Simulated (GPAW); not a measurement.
Two runs on AlGaN2 (P3m1).

```xyz
4
Lattice="3.1453 0.0000 0.0000 -1.5726 2.7239 0.0000 0.0000 0.0000 5.0969" Properties=species:S:1:pos:R:3 pbc="T T T"
Al    0.0000    0.0000    5.0931
Ga    1.5726    0.9080    2.5340
N     1.5726    0.9080    0.5699
N     0.0000    0.0000    3.2017
```

The cell and positions are those that the Materials Project relaxed with its own functionals (PBE, PBE+U or r2SCAN), kept fixed.

The first (GPAW, G0W0 on LDA, PAW, 3×3×4 mesh, 93 bands, screening to 96 eV, Godby-Needs plasmon pole) moved the gap on the mesh from 2.98 eV to 4.51 eV.

What gap does the second give (GPAW, one-shot PBE0 on LDA, PAW, 3×3×4 mesh, static)?

5.09 eV, that is +0.58 eV from the first. A hybrid holds a fixed share of exchange, and no screening is computed.

The 3×3×4 mesh is coarse for this cell, which bears on the long-range parts of exchange and screening.

Measured cost of this study's runs, whether or not they are used above (GPAW, AlGaN2, 4 atoms, cutoff 600 eV), all on 4 MPI ranks of Intel Xeon Platinum 8488C (Sapphire Rapids), shared host:

| run | level | k-mesh | bands | screening cutoff | frequencies | wall time |
| --- | --- | --- | --- | --- | --- | --- |
| SCF | LDA | 9×9×6 | – | – | – | 9 s |
| states at fixed density | LDA | 3×3×4 | 210 | – | – | 11 s |
| G0W0 | LDA | 3×3×4 | 93 | 96 eV | plasmon pole | 16 s |
| hybrid levels | PBE0 on LDA | 3×3×4 | – | – | – | 3.9 s |

Each time is that of one step. Some steps read the files of earlier runs, which need not all be listed here.

[Paths, hosts, dates, memory and timing lines, banners, echoed tables and standing remarks are left out of the program output.]

[Logs are printed without paths, hosts, clocks, repeated set-up lines and the standing remarks that a program may print on its own settings, such as how far it seeks lower states.]

[Runs of the session that timed out or met a known fault of the program may be left out.]

[Hosts, paths, dates, database ids (printed as entryN), source tags and the programs' standing remarks are cut or masked in the printed files.]
